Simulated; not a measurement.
# Charge state +1 of As_Cs in CsLuS2 (R-3m)

How does the lattice of CsLuS2 (R-3m) respond to As_Cs at charge +1, and which states lie at the filling edge? The model is a cell of 24 host atoms with 1 Cs taken out and 1 As put in.

Main program and level: unnamed code; plane-wave PAW DFT, PBEsol; relaxation and single points of a defect supercell at fixed charge in a uniform background.

## 1. The starting structure

The cell holds 24 atoms: 5 Cs, 6 Lu, 12 S and 1 As. Cell: a = 7.902 Å, b = 11.854 Å, c = 8.230 Å, α = 76.1°, β = 76.1°, γ = 60.0°. It derives from CsLuS2 (space group R-3m). Nearest the centre at fractional (0.500, 0.667, 0.000): As21 at 0.00 Å, S8 at 3.40 Å, S23 at 3.40 Å, S20 at 3.40 Å, S11 at 3.40 Å, S19 at 3.40 Å, S12 at 3.40 Å, Cs1 at 3.95 Å. The cell carries charge +1.

As a file:

```xyz
24
Lattice="-3.9512 6.8437 0.0000 -11.8537 0.0000 0.0000 -1.9756 1.1406 7.9073" Properties=species:S:1:pos:R:3 pbc="T T T"
Cs    0.0000    0.0000    0.0000
Lu   -3.9512    2.2812    3.9537
S    -1.9756    1.1406    2.5226
S    -5.9268    3.4219    5.3847
Cs   -3.9512    0.0000    0.0000
Lu   -7.9024    2.2812    3.9537
S    -5.9268    1.1406    2.5226
S    -9.8780    3.4219    5.3847
Cs   -7.9024    0.0000    0.0000
Lu  -11.8537    2.2812    3.9537
S    -9.8780    1.1406    2.5226
S   -13.8293    3.4219    5.3847
Cs   -1.9756    3.4219    0.0000
Lu   -5.9268    5.7031    3.9537
S    -3.9512    4.5625    2.5226
S    -7.9024    6.8437    5.3847
Cs   -5.9268    3.4219    0.0000
Lu   -9.8780    5.7031    3.9537
S    -7.9024    4.5625    2.5226
S   -11.8537    6.8437    5.3847
As   -9.8780    3.4219    0.0000
Lu  -13.8293    5.7031    3.9537
S   -11.8537    4.5625    2.5226
S   -15.8049    6.8437    5.3847
```

Known beforehand: the electronic dielectric constant, (5.65, 5.65, 4.94), and the static one, (14.45, 14.45, 10.27), computed on the host (DFPT, PBEsol).

The cell's shortest repeat is 7.9 Å.

The run is spin-polarised, with the moment locked to 1 μB.

## 2. Geometry, PBEsol

Random displacements of about 0.05 Å break the site symmetry at the start, so that the relaxation can reach a distorted minimum if there is one. Forces are taken at the zone centre alone. The cell holds 1 electron fewer than the neutral one, with a uniform background that keeps it neutral on the whole. The electron count is odd, so at least one spin is unpaired; this run locks the moment at 1 μB.

Contents of qp1_M1.relax/input.yaml:

```yaml
crystal:
  lattice:
    - [-1.97560958, 3.42185617, 0.0]
    - [-3.95121916, 0.0, 0.0]
    - [-1.97560958, 1.14061872, 7.90731283]
  atoms:
    - { symbol: Cs, position: [0.0, 0.0, 0.0] }
    - { symbol: Lu, position: [0.5, 0.5, 0.5] }
    - { symbol: S, position: [0.22699296, 0.22699296, 0.31902112] }
    - { symbol: S, position: [0.77300704, 0.77300704, 0.68097888] }
  supercell: [2, 3, 1]
  defects: [{ substitution: { at: 20, symbol: As } }]
total_charge: 1
basis:
  ecutwfc: 420
  xc_grid: 2
hamiltonian:
  xc: pbesol
kpoints:
  mp_grid: { grid: [1, 1, 1] }
magnetization:
  spin_polarized: true
  initial_magnetization: 1
  spin_locking: { lock_magnetization: hard }
scf:
  occupations: { method: fixed }
  max_iter: 100
output:
  forces: true
  charged_corrections:
    epsilon: [5.65, 5.65, 4.94]
    static_epsilon: [14.45, 14.45, 10.27]
relax:
  f_tol: 0.03
  max_steps: 80
  random_displacement: { amplitude: 0.05, seed: 9452 }
checkpoint:
  write: "../qp1_M1.relax.run"
  compress: false
  write_wavefunctions: true
  write_every: 100000
```

Launch:

```bash
dft run input.yaml --threads 2 --pin off --max-ram 3768MiB --backend cpu --events-out ev --progress --plain --runs-dir out
```

Numbers of over 12 decimals in the logs are rounded to 6 here.

The program printed:

```text
[... repeated set-up lines and file paths are left out, and long positions are rounded to six places ...]
Engine: dft, aarch64-unknown-linux-gnu
Pseudopotentials: kind: paw
Pseudopotential: Cs, paw, valence charge 9, recommended cutoff 420 eV (normal), Cs.paw
Pseudopotential: Lu, paw, valence charge 25, recommended cutoff 420 eV (normal), Lu.paw
Pseudopotential: S, paw, valence charge 6, recommended cutoff 420 eV (normal), S.paw
Pseudopotential: As, paw, valence charge 15, recommended cutoff 420 eV (normal), As.paw
Functional definition: PBEsol
  exchange = pbesol_x
  correlation = pbesol_c
Crystal: 24 atoms, lattice volume = 641.465 Å³
Basis set: ecut = 420 eV, 12569 PW (Γ), exchange–correlation on 108×160×120 points (8 copies of the dense FFT grid, shifted against one another)
Bands: 170, of which v1, the nominal top of the filled ones, is band 141 counted from 1 (140 counted from 0)
Symmetry: 1 space group operations
k-points: 1
Non-local potential: Cs, projectors of the file, l = 0: 3, l = 1: 2, l = 2: 2, l = 3: 2
Non-local potential: Lu, projectors of the file, l = 0: 3, l = 1: 2, l = 2: 2, l = 3: 3
Non-local potential: S, projectors of the file, l = 0: 2, l = 1: 2, l = 2: 2
Non-local potential: As, projectors of the file, l = 0: 2, l = 1: 2, l = 2: 3, l = 3: 1
PAW form: soft (Blöchl's): semilocal exchange-correlation on the pseudo side does not see the compensation charge
PAW frozen core: Cs, regenerated for the run's functional, and the local potential with it (the file was generated under x = pbe(κ = 0.804, μ = 0.219515), c = pbe(β = 0.066725))
PAW frozen core: Lu, regenerated for the run's functional, and the local potential with it (the file was generated under x = pbe(κ = 0.804, μ = 0.219515), c = pbe(β = 0.066725))
PAW frozen core: S, regenerated for the run's functional, and the local potential with it (the file was generated under x = pbe(κ = 0.804, μ = 0.219515), c = pbe(β = 0.066725))
PAW frozen core: As, regenerated for the run's functional, and the local potential with it (the file was generated under x = pbe(κ = 0.804, μ = 0.219515), c = pbe(β = 0.066725))
PAW one-centre angular grid: Cs, 194 points (default); XC on 64 Gauss nodes
PAW one-centre angular grid: Lu, 590 points (default); XC on 64 Gauss nodes
PAW one-centre angular grid: S, 110 points (default); XC on 64 Gauss nodes
PAW one-centre angular grid: As, 590 points (default); XC on 64 Gauss nodes
Initial density: superposition of atomic densities (chi_scale 0.1, normalization cell, long waves kept (reshape's long-wave potential 0.16 eV rms))
Starting moments: Σ|m| = 1 μB on 24 of 24 sites
Initial wavefunctions: pseudopotential atomic-orbital guess
Functional: x = pbesol(κ = 0.804, μ = 0.123457), c = pbesol(β = 0.046)
SCF iter   1: F=—  HF=-131082.160673 eV  |F-HF|=—  |Δ(HF+E_count)|=         —  Δρ=2.41e-2 (↑2.09e-2 ↓2.41e-2)  dr2=3.16e1  dr2_m=7.16e-2  M=1.000 μB ∫|m|=1.018 μB  β_m=0.30  ethr=3.10e-3  ⟨swp⟩=6.0  Hψ=1150  notcnv=0  defer=50
preconditioner: auto → Resta (q_TF=auto, 2.378 Å⁻¹)  ε∞=6.1  [insulator: Δε(μ)=0.257 eV  Ē_g=9.506 eV  n_scr=136 (ndim 8)  ℏωp=21.4 eV  f_vac=0.000  ε∞_Penn≈6.1]
spin=Collinear: Resta preconditioning applied to the charge; magnetization (m = ρ↑ − ρ↓) channel mixes plain (no charge-response kernel on spin).
SCF iter   2: F=—  HF=-131077.384504 eV  |F-HF|=—  |Δ(HF+E_count)|=    4.78e0  Δρ=1.53e-2 (↑1.31e-2 ↓1.53e-2)  dr2=1.12e1  dr2_m=6.64e-2  M=1.000 μB ∫|m|=1.024 μB  β_m=0.48  ethr=3.10e-3  ⟨swp⟩=4.0  Hψ=588  notcnv=0  defer=54
SCF iter   3: F=—  HF=-131075.387686 eV  |F-HF|=—  |Δ(HF+E_count)|=    2.00e0  Δρ=8.99e-3 (↑8.99e-3 ↓7.12e-3)  dr2=4.20e0  dr2_m=2.52e-2  M=1.000 μB ∫|m|=1.470 μB  β_m=0.43  ethr=3.10e-3  ⟨swp⟩=4.0  Hψ=616  notcnv=0  defer=46
SCF iter   4: F=—  HF=-131074.989534 eV  |F-HF|=—  |Δ(HF+E_count)|=   3.98e-1  Δρ=3.99e-3 (↑3.77e-3 ↓3.99e-3)  dr2=9.26e-1  dr2_m=1.43e-2  M=1.000 μB ∫|m|=1.217 μB  β_m=0.48  ethr=1.49e-3  ⟨swp⟩=4.0  Hψ=629  notcnv=0  defer=55
SCF iter   5: F=—  HF=-131074.958457 eV  |F-HF|=—  |Δ(HF+E_count)|=   3.11e-2  Δρ=4.34e-3 (↑4.34e-3 ↓1.94e-3)  dr2=3.64e-1  dr2_m=2.79e-2  M=1.000 μB ∫|m|=1.700 μB  β_m=0.69  ethr=3.29e-4  ⟨swp⟩=4.0  Hψ=583  notcnv=0  defer=55
SCF iter   6: F=—  HF=-131075.028428 eV  |F-HF|=—  |Δ(HF+E_count)|=   7.00e-2  Δρ=1.85e-3 (↑1.85e-3 ↓1.23e-3)  dr2=7.69e-2  dr2_m=6.47e-3  M=1.000 μB ∫|m|=2.090 μB  β_m=0.69  ethr=1.30e-4  ⟨swp⟩=4.0  Hψ=577  notcnv=0  defer=55
SCF iter   7: F=—  HF=-131075.036097 eV  |F-HF|=—  |Δ(HF+E_count)|=   7.67e-3  Δρ=1.22e-3 (↑1.22e-3 ↓6.89e-4)  dr2=3.55e-2  dr2_m=2.31e-3  M=1.000 μB ∫|m|=2.381 μB  β_m=0.62  ethr=2.74e-5  ⟨swp⟩=4.5  Hψ=904  notcnv=0  defer=55
SCF iter   8: F=—  HF=-131075.032639 eV  |F-HF|=—  |Δ(HF+E_count)|=   3.46e-3  Δρ=5.68e-4 (↑5.68e-4 ↓4.79e-4)  dr2=1.19e-2  dr2_m=6.96e-4  M=1.000 μB ∫|m|=2.436 μB  β_m=0.61  ethr=1.26e-5  ⟨swp⟩=3.5  Hψ=706  notcnv=0  defer=55
SCF iter   9: F=—  HF=-131075.033282 eV  |F-HF|=—  |Δ(HF+E_count)|=   6.43e-4  Δρ=3.36e-4 (↑3.36e-4 ↓2.53e-4)  dr2=1.44e-3  dr2_m=2.69e-4  M=1.000 μB ∫|m|=2.426 μB  β_m=0.61  ethr=4.24e-6  ⟨swp⟩=3.5  Hψ=582  notcnv=0  defer=55
SCF iter  10: F=—  HF=-131075.033387 eV  |F-HF|=—  |Δ(HF+E_count)|=   1.05e-4  Δρ=1.45e-4 (↑1.23e-4 ↓1.45e-4)  dr2=2.17e-4  dr2_m=7.03e-5  M=1.000 μB ∫|m|=2.439 μB  β_m=0.71  ethr=5.11e-7  ⟨swp⟩=2.5  Hψ=587  notcnv=0  defer=55
SCF iter  11: F=—  HF=-131075.033615 eV  |F-HF|=—  |Δ(HF+E_count)|=   2.28e-4  Δρ=1.10e-4 (↑1.10e-4 ↓3.94e-5)  dr2=1.32e-4  dr2_m=2.13e-5  M=1.000 μB ∫|m|=2.443 μB  β_m=0.67  ethr=7.71e-8  ⟨swp⟩=3.0  Hψ=800  notcnv=0  defer=55
SCF iter  12: F=—  HF=-131075.033624 eV  |F-HF|=—  |Δ(HF+E_count)|=   8.88e-6  Δρ=2.60e-5 (↑2.59e-5 ↓2.60e-5)  dr2=1.43e-5  dr2_m=1.57e-6  M=1.000 μB ∫|m|=2.443 μB  β_m=0.72  ethr=8.01e-9  ⟨swp⟩=4.0  Hψ=1862  notcnv=0
SCF iter  13: F=—  HF=-131075.033630 eV  |F-HF|=—  |Δ(HF+E_count)|=   5.51e-6  Δρ=1.99e-5 (↑1.99e-5 ↓1.18e-5)  dr2=4.36e-6  dr2_m=8.29e-7  M=1.000 μB ∫|m|=2.446 μB  β_m=0.73  ethr=5.09e-9  ⟨swp⟩=6.0  Hψ=1340  notcnv=0
SCF iter  14: F=-131075.033627 eV  HF=-131075.033632 eV  |F-HF|=4.82e-6  |Δ(HF+E_count)|=   2.43e-6  Δρ=1.04e-5 (↑1.04e-5 ↓7.59e-6)  dr2=1.56e-6  dr2_m=1.51e-7  M=1.000 μB ∫|m|=2.448 μB  ethr=1.55e-9  ⟨swp⟩=5.0  Hψ=1340  notcnv=0
SCF 1 converged in 14 iterations: F = -131075.033627 eV  dr2 = 1.56e-6
  greatest PAW one-centre occupation: 0.999 electrons in one spin orbital (limit 2), on the As atom at site 20 (counted from 0), in its partial waves of l = 2
[...]
SCF iter   3: F=—  HF=-131077.535224 eV  |F-HF|=—  |Δ(HF+E_count)|=   5.39e-4  Δρ=1.13e-4 (↑1.13e-4 ↓1.02e-4)  dr2=1.69e-4  dr2_m=3.75e-6  M=1.000 μB ∫|m|=1.090 μB  β_m=0.76  ethr=8.99e-7  ⟨swp⟩=3.0  Hψ=573  notcnv=0  defer=55
SCF iter   4: F=—  HF=-131077.535300 eV  |F-HF|=—  |Δ(HF+E_count)|=   7.55e-5  Δρ=5.42e-5 (↑5.42e-5 ↓5.35e-5)  dr2=6.40e-5  dr2_m=2.84e-7  M=1.000 μB ∫|m|=1.090 μB  β_m=0.61  ethr=6.01e-8  ⟨swp⟩=3.0  Hψ=722  notcnv=0  defer=55
SCF iter   5: F=—  HF=-131077.536185 eV  |F-HF|=—  |Δ(HF+E_count)|=   8.85e-4  Δρ=2.93e-5 (↑2.93e-5 ↓2.67e-5)  dr2=1.44e-5  dr2_m=4.34e-8  M=1.000 μB ∫|m|=1.090 μB  β_m=0.53  ethr=2.28e-8  ⟨swp⟩=4.0  Hψ=606  notcnv=0  defer=51
SCF iter   6: F=—  HF=-131077.536182 eV  |F-HF|=—  |Δ(HF+E_count)|=   3.13e-6  Δρ=1.61e-5 (↑1.61e-5 ↓1.43e-5)  dr2=4.39e-6  dr2_m=2.26e-8  M=1.000 μB ∫|m|=1.090 μB  β_m=0.76  ethr=5.13e-9  ⟨swp⟩=3.0  Hψ=694  notcnv=0  defer=51
SCF iter   7: F=—  HF=-131077.536183 eV  |F-HF|=—  |Δ(HF+E_count)|=   9.48e-7  Δρ=4.84e-6 (↑4.84e-6 ↓4.72e-6)  dr2=5.61e-7  dr2_m=5.16e-10  M=1.000 μB ∫|m|=1.090 μB  β_m=0.73  ethr=1.56e-9  ⟨swp⟩=3.0  Hψ=580  notcnv=0  defer=51
SCF iter   8: F=—  HF=-131077.536183 eV  |F-HF|=—  |Δ(HF+E_count)|=   5.32e-8  Δρ=3.67e-6 (↑3.67e-6 ↓3.51e-6)  dr2=2.15e-7  dr2_m=3.19e-10  M=1.000 μB ∫|m|=1.090 μB  β_m=0.60  ethr=2.00e-10  ⟨swp⟩=3.0  Hψ=780  notcnv=0  defer=51
SCF iter   9: F=-131077.536183 eV  HF=-131077.536183 eV  |F-HF|=1.95e-9  |Δ(HF+E_count)|=   6.73e-8  Δρ=1.81e-6 (↑1.81e-6 ↓1.65e-6)  dr2=4.24e-8  dr2_m=2.53e-10  M=1.000 μB ∫|m|=1.090 μB  ethr=3.56e-11  ⟨swp⟩=6.0  Hψ=1550  notcnv=0
SCF 13 converged in 9 iterations: F = -131077.536183 eV  dr2 = 4.24e-8
relax step  13: F+E_penalty+E_count = -131077.53618297 eV  Δ(F+E_penalty+E_count) = -1.614e-3 eV  max|allowed force component| = 2.593e-2 eV/Å  Δτ_max = 0.0167 Å  (9 SCF iters, accepted)
NSCF: frozen V_eff on 1 k-points
the band table was solved once a step of the walk had ended and its energy, with any forces and stress, was formed, with the checks that follow a solve (1762 applications of the Hamiltonian). They found nothing against the state; [...]
SCF converged after 9 iterations
Stability checked in part: among states of this total moment the steps that led to this state did not find it unstable. No probe was made; neither looks for a lower state of another moment (fixed_total_moment; see scf.lower_state_search)
Magnetization: 1.0000 μB (141.0000 up, 140.0000 down)
Absolute magnetization: 1.0882 μB (∫|ρ↑−ρ↓|, with the PAW one-centre terms)
Spin contamination: 0.0024 ħ² per cell (⟨S²⟩ above its minimum at these occupations)
Per-site moments (μB) at R_I (Å): [(0.000106031, 1.373993), (0.00647607, 1.088557), (0.00272544, 1.076304), [... 21 left out ...]
Free energy (F): -131077.536183 eV
Harris-Foulkes:  -131077.536183 eV  (|F-HF|=1.95e-9)
Internal energy: -131077.536183 eV  (E = F + TS)
E sigma→0 (E₀):  -131077.536183 eV
Fermi energy:    7.907933 (↑ 7.907933, ↓ 7.553834) eV
--- Per-component energies (eV) ---
  E_band       = -967.712784
  E_kinetic    = 4622.544386
  E_local      = -61013.078420  (includes V_loc(G=0)·N_el)
  E_nonlocal   = 3317.746078
  E_hartree    = 26626.833498
  E_xc         = -3403.928916
  E_vxc        = -3315.921554  (∫ρ·V_xc dr)
  E_paw        = -77249.317694  (= ΣΔE_a)
  E_vpaw       = 2167.324874  (= ΣTr[D̂ρ^β])
  E_aug_tail   = 0.000214  (compensation charges beyond the density's cutoff)
  E_ewald      = -23987.918956
  E_core_change = 9.583626  (= ΣΔE_core)
  E_smearing   = -0.000000  (= −TS)
  E_closure    = -0.000000  (closes the sum)
  E_deformation_potential = 15.228345  (in the stress; not in F)
  Σ components = -131077.536183   (vs F -131077.536183, Δ=0.00e0)
--- Forces (eV/Å), atoms counted from 1 ---
  atom   1  Cs     0.00636830     0.00571988     0.01134183
  atom   2  Lu    -0.00916499    -0.00935134     0.00298867
  atom   3  S     -0.00546690    -0.00164102    -0.00129927
  atom   4  S     -0.00789000    -0.00558537    -0.00447135
  atom   5  Cs    -0.00196010    -0.00443688     0.00044018
  atom   6  Lu     0.02592873    -0.00574629    -0.01421894
  atom   7  S     -0.00964206     0.00520123     0.00649797
  atom   8  S      0.00090054    -0.00784654    -0.00366541
  atom   9  Cs     0.00832085    -0.00080112    -0.00305699
  atom  10  Lu     0.00688669     0.00084147    -0.00009864
  atom  11  S     -0.00378802     0.00337659     0.00607623
  atom  12  S      0.00175484     0.00376206    -0.00377444
  atom  13  Cs    -0.00347381     0.00102896     0.00080514
  atom  14  Lu    -0.00613355     0.00058357     0.00171617
  atom  15  S     -0.00040257    -0.00245865    -0.00635355
  atom  16  S     -0.00644366    -0.00298730    -0.00185061
  atom  17  Cs    -0.00127119     0.00010679    -0.00470965
  atom  18  Lu     0.00214891     0.00110355     0.00320429
  atom  19  S     -0.01014316    -0.00458826     0.00437287
  atom  20  S      0.00135710     0.01610818    -0.01246239
  atom  21  As    -0.00021800     0.00284514     0.01652164
  atom  22  Lu    -0.00070492     0.00535138    -0.00216429
  atom  23  S      0.01178797     0.00039825     0.01120337
  atom  24  S      0.00123205    -0.00093919    -0.00701426
  max |Σ_I F_I| component: 4.51e-5 eV/Å
--- Charged-cell corrections in eV (Makov–Payne, q = +1.000 e, ε = [14.450, 14.450, 10.270]) ---
  F (periodic)     = -131077.536183  (uncorrected; the corrections below are reported, never added to it)
  E_corr1          = +0.180825  (monopole, q²α_M/2ε̄L, of the cell on which ε is isotropic)
  F Makov-Payne    = -131077.355358  (F + E_corr1; no measured alignment; for a localised charge, not one spread in a band: unchecked)
  no potential alignment in this run, which stands beside a crystal: run the host's input off dft write-host-input, and read the two finished runs by dft place-levels (neither reads a slab, a wire or a sheet, whose cell leaves a vacuum)
--- Band table (eV) ---
  k-point 0 ↑: bands = ["-47.5059", "-47.4195", "-47.2164", "-47.2113", [... 162 left out ...] "13.0292", "13.0736", "13.2069", "13.2641"]
  k-point 0 ↓: bands = ["-47.5047", "-47.4197", "-47.2126", "-47.2077", [... 162 left out ...] "13.0497", "13.0976", "13.2443", "13.2786"]
--- Relaxed structure (13 steps of the walk, 13 accepted, 0 SCFs on fresh bases) ---
  F+E_penalty+E_count = -131077.53618297 eV   max|allowed force component| = 2.593e-2 eV/Å
  atoms:
    - { symbol: Cs, position: [0.021091, -0.017114, 0.005514] }
    - { symbol: Lu, position: [0.244794, 0.167177, 0.505848] }
    - { symbol: S, position: [0.104976, 0.083178, 0.321777] }
    - { symbol: S, position: [0.381871, 0.260733, 0.686604] }
    - { symbol: Cs, position: [-0.003709, 0.332289, 0.005679] }
    - { symbol: Lu, position: [0.261710, 0.482920, 0.487880] }
    - { symbol: S, position: [0.109720, 0.411490, 0.320552] }
    - { symbol: S, position: [0.403477, 0.603325, 0.702084] }
    - { symbol: Cs, position: [-0.009428, 0.672082, 0.012556] }
    - { symbol: Lu, position: [0.244841, 0.847682, 0.495069] }
    - { symbol: S, position: [0.112741, 0.728107, 0.358179] }
    - { symbol: S, position: [0.384327, 0.928818, 0.680701] }
    - { symbol: Cs, position: [0.498893, -0.007542, 0.000425] }
    - { symbol: Lu, position: [0.749570, 0.166564, 0.508481] }
    - { symbol: S, position: [0.606669, 0.084375, 0.321327] }
    - { symbol: S, position: [0.883863, 0.264067, 0.679095] }
    - { symbol: Cs, position: [0.506833, 0.331193, 0.004654] }
    - { symbol: Lu, position: [0.750218, 0.501369, 0.487140] }
    - { symbol: S, position: [0.604093, 0.414788, 0.325783] }
    - { symbol: S, position: [0.849181, 0.607548, 0.692997] }
    - { symbol: As, position: [0.571941, 0.622677, -0.132365] }
    - { symbol: Lu, position: [0.734291, 0.850702, 0.495708] }
    - { symbol: S, position: [0.607866, 0.747467, 0.323037] }
    - { symbol: S, position: [0.887380, 0.926410, 0.682528] }
```

Run time: 2.4 min. Hardware: 2 threads of Arm Neoverse V2, shared host; peak memory 1.1 GiB.

The steps of the relaxation:

```tsv
step	energy less that of the first step (eV)	largest force component (eV/Å)
1	0.0000	0.5539
2	-0.3452	0.4908
3	-0.4864	0.2652
4	-0.6077	0.3426
5	-0.8397	0.9611
6	-1.2728	1.4653
7	-1.7643	1.0996
8	-2.1391	0.4764
9	-2.3334	0.4195
10	-2.4664	0.2540
11	-2.4946	0.0678
12	-2.5009	0.0444
13	-2.5026	0.0259
```

The atoms that moved most (Å, from the sites as typed, ahead of the random displacement, the mean shift of all atoms taken out):

```tsv
atom	dx	dy	dz	length
As21	0.503	0.341	-1.037	1.202
S8	-0.251	0.140	0.176	0.337
S11	0.098	0.039	0.319	0.336
S20	-0.068	-0.242	0.105	0.273
Lu6	0.184	0.066	-0.086	0.214
Cs1	0.113	0.150	0.053	0.195
Lu22	-0.131	-0.113	-0.024	0.175
Lu10	-0.136	-0.042	-0.030	0.145
```

Final coordinates:

```xyz
24
Lattice="-3.9512 6.8437 0.0000 -11.8537 0.0000 0.0000 -1.9756 1.1406 7.9073" Properties=species:S:1:pos:R:3 pbc="T T T"
Cs    0.1086    0.1506    0.0436
Lu   -3.9483    2.2523    3.9999
S    -2.0364    1.0854    2.5444
S    -5.9560    3.3966    5.4292
Cs   -3.9354   -0.0189    0.0449
Lu   -7.7223    2.3476    3.8578
S    -5.9445    1.1165    2.5347
S   -10.1329    3.5621    5.5516
Cs   -7.9542   -0.0502    0.0993
Lu  -11.9936    2.2403    3.9147
S    -9.7838    1.1801    2.8322
S   -13.8733    3.4066    5.3825
Cs   -1.8827    3.4148    0.0034
Lu   -5.9407    5.7098    4.0207
S    -4.0320    4.5184    2.5408
S    -7.9641    6.8235    5.3698
Cs   -5.9377    3.4739    0.0368
Lu   -9.8697    5.6899    3.8520
S    -7.9473    4.5058    2.5761
S   -11.9261    6.6020    5.4797
As   -9.3794    3.7632   -1.0466
Lu  -13.9646    5.5907    3.9197
S   -11.9002    4.5285    2.5544
S   -15.8360    6.8515    5.3970
```

The largest force component ends at 0.0259 eV/Å, within the tolerance of 0.03 eV/Å. The energy fell by 2.50 eV, counted from the randomly displaced start.

Neighbours of As21 at the end:

```tsv
atom	distance (Å)
S8	2.238
S20	2.262
S12	3.282
Lu18	3.446
Cs5	3.577
Cs17	3.620
S19	3.966
Lu22	3.991
Lu10	4.023
```

Among the atoms that came to bonding distance: S8–As21 2.24 Å (from 3.40); S20–As21 2.26 Å (from 3.40).

(Continued in part 2 of 2.)

[Logs are printed without paths, hosts, clocks, repeated set-up lines and the standing remarks that a program may print on its own settings, such as how far it seeks lower states.]

[Hosts, paths, dates, database ids (printed as entryN), source tags and the programs' standing remarks are cut or masked in the printed files.]

[A defect's name tells the site on which it was built; relaxed atoms can leave that site.]

[For some hosts the program warned that the k-mesh of the response run may be too coarse for force constants and the static dielectric constant; such warnings are not shown here.]
